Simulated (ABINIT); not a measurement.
# Quasiparticle gap of WO3 (Pm-3m) in ABINIT, part 3 of 3

Wanted: ground state, empty states, screening and self-energy for WO3 (Pm-3m).

ABINIT 10.8.3; LDA and many-body steps on it, plane waves. Known limits of the many-body steps: not at the basis limit; no spin-orbit coupling; coarse k mesh.

So far. Step 4 (Empty states on the mesh, 4×4×4 mesh, 188 bands): On this mesh the gap is 0.538 eV. Step 5 (Screening, 4×4×4 mesh, 180 bands, screening to 225.9 eV): Local fields lower ε∞ by 4 %. On a Γ-centred mesh this coarse the value itself is usually too large, while a short band sum pulls it down.

## (6) Self-energy, 4×4×4 mesh, 180 bands, screening to 225.9 eV

The self-energy is evaluated for the states that the input lists, and the levels follow from it, in one-shot runs by the linearised quasiparticle equation.

This step: G0W0 on LDA, plane waves, norm-conserving pseudopotentials.

File run.abi:

```
acell 3*1.0 Angstrom
rprim 
  3.806204750000 0.000000000000 0.000000000000
  0.000000000000 3.806204750000 0.000000000000
  0.000000000000 0.000000000000 3.806204750000
ntypat 2
znucl 74 8
natom 4
typat 1 2 2 2
xred 
  0.000000000000 0.000000000000 0.000000000000
  0.000000000000 0.000000000000 0.500000000000
  0.000000000000 0.500000000000 0.000000000000
  0.500000000000 0.000000000000 0.000000000000
pp_dirpath "pseudos"
pseudos "W.upf, O.upf"
ecut 36
ngkpt 4 4 4
nshiftk 1
shiftk 0 0 0
kptopt 1
chksymbreak 0
istwfk *1
occopt 1
irdwfk 1
optdriver 4
nband 180
gwcalctyp 0
ecutsigx 36
symsigma 1
nkptgw 4
kptgw 
  0.5000000000 0.5000000000 0.5000000000
  0.0000000000 0.0000000000 0.0000000000
  0.5000000000 0.0000000000 0.0000000000
  0.5000000000 0.5000000000 0.0000000000
bdgw 
  14 19
  14 19
  15 19
  14 18
ecuteps 8.3
irdscr 1
ppmodel 1
indata_prefix "in"
outdata_prefix "out"
tmpdata_prefix "tmp"
```

Launch:

```
$ OMP_NUM_THREADS=1 mpirun -n 4 abinit run.abi > log
```

Numbers of over 12 decimals in the logs are rounded to 6 here.

The program printed:

```text
.Version 10.8.3 of ABINIT. v10.8.2 released Aug 2026.

 Symmetries : space group Pm -3 m (#221); Bravais cP (primitive cubic)
[... echo of the input left out ...]
== DATASET  1 ==================================================================
-   mpi_nproc: 4, omp_nthreads: 1 (-1 if OMP is not activated)

--- !DatasetInfo
iteration_state: {dtset: 1, }
dimensions: {natom: 4, nkpt: 10, mband: 180, nsppol: 1, nspinor: 1, nspden: 1, mpw: 3887, }
cutoff_energies: {ecut:  36.0, pawecutdg:  -1.0, }
electrons: {nelect:   3.20000000E+01, charge:   0.00000000E+00, occopt:   1.00000000E+00, tsmear:   1.00000000E-02, }

 SIGMA: Calculation of the GW corrections

 Based on a program developped by R.W. Godby, V. Olevano, G. Onida, and L. Reining.
 Incorporated in ABINIT by V. Olevano, G.-M. Rignanese, and M. Torrent.
.Using double precision arithmetic ; gwpc =  8

[... cell and pseudopotentials left out ...]
--------------------------------------------------------------------------------

 ==== K-mesh for the wavefunctions ====
 Number of points in the irreducible wedge :    10
[... list of points left out ...]
 Together with 48 symmetry operations and time-reversal symmetry
 yields    64 points in the full Brillouin Zone.

 ==== Q-mesh for screening function ====
 Number of points in the irreducible wedge :    10
[... list of points left out ...]
 Together with 48 symmetry operations and time-reversal symmetry
 yields    64 points in the full Brillouin Zone.

 vcoul_init : cutoff-mode = AUXILIARY_FUNCTION
 q-points for optical limit:   1
     1)      0.000010    0.000020    0.000030
 setmesh: FFT mesh size selected  =    40x   40x   40
          total number of points  =        64000

 Number of electrons calculated from density =   32.0000; Expected =   32.0000
 average of density, n =  0.085996
 r_s =    1.4054
 omega_plasma =   28.2875 [eV]

 === KS Band Gaps ===
  >>>> For spin  1
   Minimum direct gap =   1.6020 [eV], located at k-point      :   0.0000  0.0000  0.0000
   Fundamental gap    =   0.5376 [eV], Top of valence bands at :   0.5000  0.5000  0.5000
                                       Bottom of conduction at :   0.0000  0.0000  0.0000
 SIGMA fundamental parameters:
 PLASMON POLE MODEL  1
 number of plane-waves for SigmaX                 3887
 number of plane-waves for SigmaC and W            437
 number of plane-waves for wavefunctions          3887
 number of bands                                   180
 number of independent spin polarizations            1
 number of spinorial components                      1
 number of k-points in IBZ                          10
 number of q-points in IBZ                          10
 number of symmetry operations                      48
 number of k-points in BZ                           64
 number of q-points in BZ                           64
 number of frequencies for dSigma/dE                 9
 frequency step for dSigma/dE [eV]                0.25
 number of omega for Sigma on real axis              0
 max omega for Sigma on real axis  [eV]           0.00
 zcut for avoiding poles [eV]                     0.10

 EPSILON^-1 parameters (SCR file):
 dimension of the eps^-1 matrix on file            437
 dimension of the eps^-1 matrix used               437
 number of plane-waves for wavefunctions          3887
 number of bands                                   180
 number of q-points in IBZ                          10
 number of frequencies                               2
 number of real frequencies                          1
 number of imag frequencies                          1

 matrix elements of self-energy operator (all in [eV])

 Perturbative Calculation

--- !SelfEnergy_ee
iteration_state: {dtset: 1, }
kpoint     : [   0.500,    0.500,    0.500, ]
spin       : 1
KS_gap     :    5.462
QP_gap     :    6.527
Delta_QP_KS:    1.065
data: !SigmaeeData |
     Band     E0 <VxcDFT>   SigX SigC(E0)      Z dSigC/dE  Sig(E)    E-E0       E
       14   3.469 -20.303 -25.341   4.958   0.740  -0.351 -20.362  -0.059   3.410
       15   3.469 -20.303 -25.341   4.958   0.740  -0.351 -20.362  -0.059   3.410
       16   3.469 -20.303 -25.341   4.958   0.740  -0.351 -20.362  -0.059   3.410
       17   8.931 -19.316 -12.406  -5.578   0.755  -0.324 -18.310   1.006   9.937
       18   8.931 -19.316 -12.406  -5.578   0.755  -0.324 -18.310   1.006   9.937
       19   8.931 -19.316 -12.406  -5.578   0.755  -0.324 -18.310   1.006   9.937

--- !SelfEnergy_ee
iteration_state: {dtset: 1, }
kpoint     : [   0.000,    0.000,    0.000, ]
spin       : 1
KS_gap     :    1.602
QP_gap     :    2.547
Delta_QP_KS:    0.945
data: !SigmaeeData |
     Band     E0 <VxcDFT>   SigX SigC(E0)      Z dSigC/dE  Sig(E)    E-E0       E
       14   2.405 -20.293 -25.248   4.757   0.751  -0.332 -20.442  -0.148   2.256
       15   2.405 -20.293 -25.248   4.757   0.751  -0.332 -20.442  -0.148   2.256
       16   2.405 -20.293 -25.248   4.757   0.751  -0.332 -20.442  -0.148   2.256
       17   4.007 -16.564 -11.423  -4.148   0.802  -0.247 -15.768   0.796   4.803
[...]
--- !SelfEnergy_ee
iteration_state: {dtset: 1, }
kpoint     : [   0.500,    0.000,    0.000, ]
spin       : 1
KS_gap     :    1.677
QP_gap     :    2.620
Delta_QP_KS:    0.944
data: !SigmaeeData |
     Band     E0 <VxcDFT>   SigX SigC(E0)      Z dSigC/dE  Sig(E)    E-E0       E
[...]
--- !SelfEnergy_ee
iteration_state: {dtset: 1, }
kpoint     : [   0.500,    0.500,    0.000, ]
spin       : 1
KS_gap     :    4.095
QP_gap     :    5.109
Delta_QP_KS:    1.014
data: !SigmaeeData |
     Band     E0 <VxcDFT>   SigX SigC(E0)      Z dSigC/dE  Sig(E)    E-E0       E
       14   1.538 -18.124 -23.545   5.117   0.741  -0.350 -18.349  -0.225   1.313
       15   1.538 -18.124 -23.545   5.117   0.741  -0.350 -18.349  -0.225   1.313
       16   3.457 -20.279 -25.320   4.958   0.740  -0.351 -20.340  -0.061   3.396
       17   7.552 -19.398 -13.708  -4.440   0.762  -0.313 -18.445   0.953   8.505
       18   7.552 -19.398 -13.708  -4.440   0.762  -0.313 -18.445   0.953   8.505

== END DATASET(S) ==============================================================
================================================================================

 -outvars: echo values of variables after computation  --------
           etotal      0.0000000000E+00
            nband         180
             nkpt          10
          spgroup         221
 [... the other variables as echoed above ...]

 Calculation completed.
```

Wall time 2.1 min (4 MPI ranks of Arm Neoverse V1, shared host); peak memory 1.7 GiB; 8.3 min of CPU time.

Numbers from this step:

| Quantity | Value |
| --- | --- |
| G0W0 gap on the mesh | 1.393 eV |
| starting gap on the mesh | 0.5376 eV |
| k of the valence top | 0.5, 0.5, 0.5 |
| k of the conduction bottom | 0, 0, 0 |
| Z at the valence top | 0.74 |
| Z at the conduction bottom | 0.802 |
| least direct G0W0 gap on the computed points | 2.547 eV |

The gap on the mesh goes from 0.54 eV to 1.39 eV, a correction of +0.86 eV.

Limits: finite bands, cutoff and mesh; no spin-orbit coupling; coarse k mesh. v1 is the top filled band, c1 the lowest empty one. The levels before and after the correction (eV, zero at the valence-band top of each column):

|  | conduction bottom | valence top |
| --- | --- | --- |
| Kohn-Sham | 0.54 | 0.00 |
| G0W0 | 1.39 | 0.00 |

|  | level | energy (eV) |
| --- | --- | --- |
| Kohn-Sham | (0.5 0.5 0.5) v3-v1 | 0.000 |
| Kohn-Sham | (0.5 0.5 0.5) c1-c3 | 5.462 |
| Kohn-Sham | Γ v3-v1 | -1.064 |
| Kohn-Sham | Γ c1-c3 | 0.538 |
| G0W0 | (0.5 0.5 0.5) v3-v1 | 0.000 |
| G0W0 | (0.5 0.5 0.5) c1-c3 | 6.527 |
| G0W0 | Γ v3-v1 | -1.154 |
| G0W0 | Γ c1-c3 | 1.393 |

## (7) Where the time went

Times are wall times on 4 MPI ranks of Arm Neoverse V1, shared host, good to a factor of about two.

| step | time | share | memory (GiB) |
| --- | --- | --- | --- |
| ground state | 20 s | 5 % | 0.3 |
| bands along the symmetry lines | 22 s | 5 % | 0.32 |
| empty states on the mesh | 2 min | 27 % | 3.4 |
| screening | 2.6 min | 36 % | 1.6 |
| self-energy | 2.1 min | 28 % | 1.7 |

## (8) Summary of results

```yaml
lda_gap: 0.54 eV, indirect
g0w0_gap_on_the_mesh: 1.39 eV
gw_settings: 4×4×4 mesh, 180 bands, screening to 225.9 eV, Godby-Needs plasmon pole
known_limits: not at the basis limit; no spin-orbit coupling; coarse k mesh
```

In words: G0W0 moves the gap on the mesh from 0.54 eV to 1.39 eV (+0.86 eV), with Z of 0.74 and 0.80 at the edges. Local fields lower the RPA ε∞ on this mesh from 17.27 to 16.52; a Γ-centred mesh this coarse tends to raise both, most where the direct gap is narrow, while a short band sum lowers them. Bands and cutoff are finite, so the gap is not at the basis limit. The miss can reach some tenths of an eV and take either sign; the mesh is an error of its own. The 4×4×4 mesh is coarse for this cell, which bears on the long-range parts of exchange and screening. The many-body steps are scalar-relativistic: spin-orbit coupling is not in them.

[Paths, hosts, dates, memory and timing lines, banners, echoed tables and standing remarks are left out of the program output.]

[Logs are printed without paths, hosts, clocks, repeated set-up lines and the standing remarks that a program may print on its own settings, such as how far it seeks lower states.]

[Runs of the session that timed out or met a known fault of the program may be left out.]

[Hosts, paths, dates, database ids (printed as entryN), source tags and the programs' standing remarks are cut or masked in the printed files.]

[G0W0 gaps are taken among the corrected bands and points alone; a level outside them can change the order at an edge.]

[Where the unnamed code stands beside ABINIT at settings called matched, ABINIT's density can come from a denser mesh and the files from another edition; pairs whose starting gaps differed by over 0.03 eV were left out, so agreement reads better than it is.]
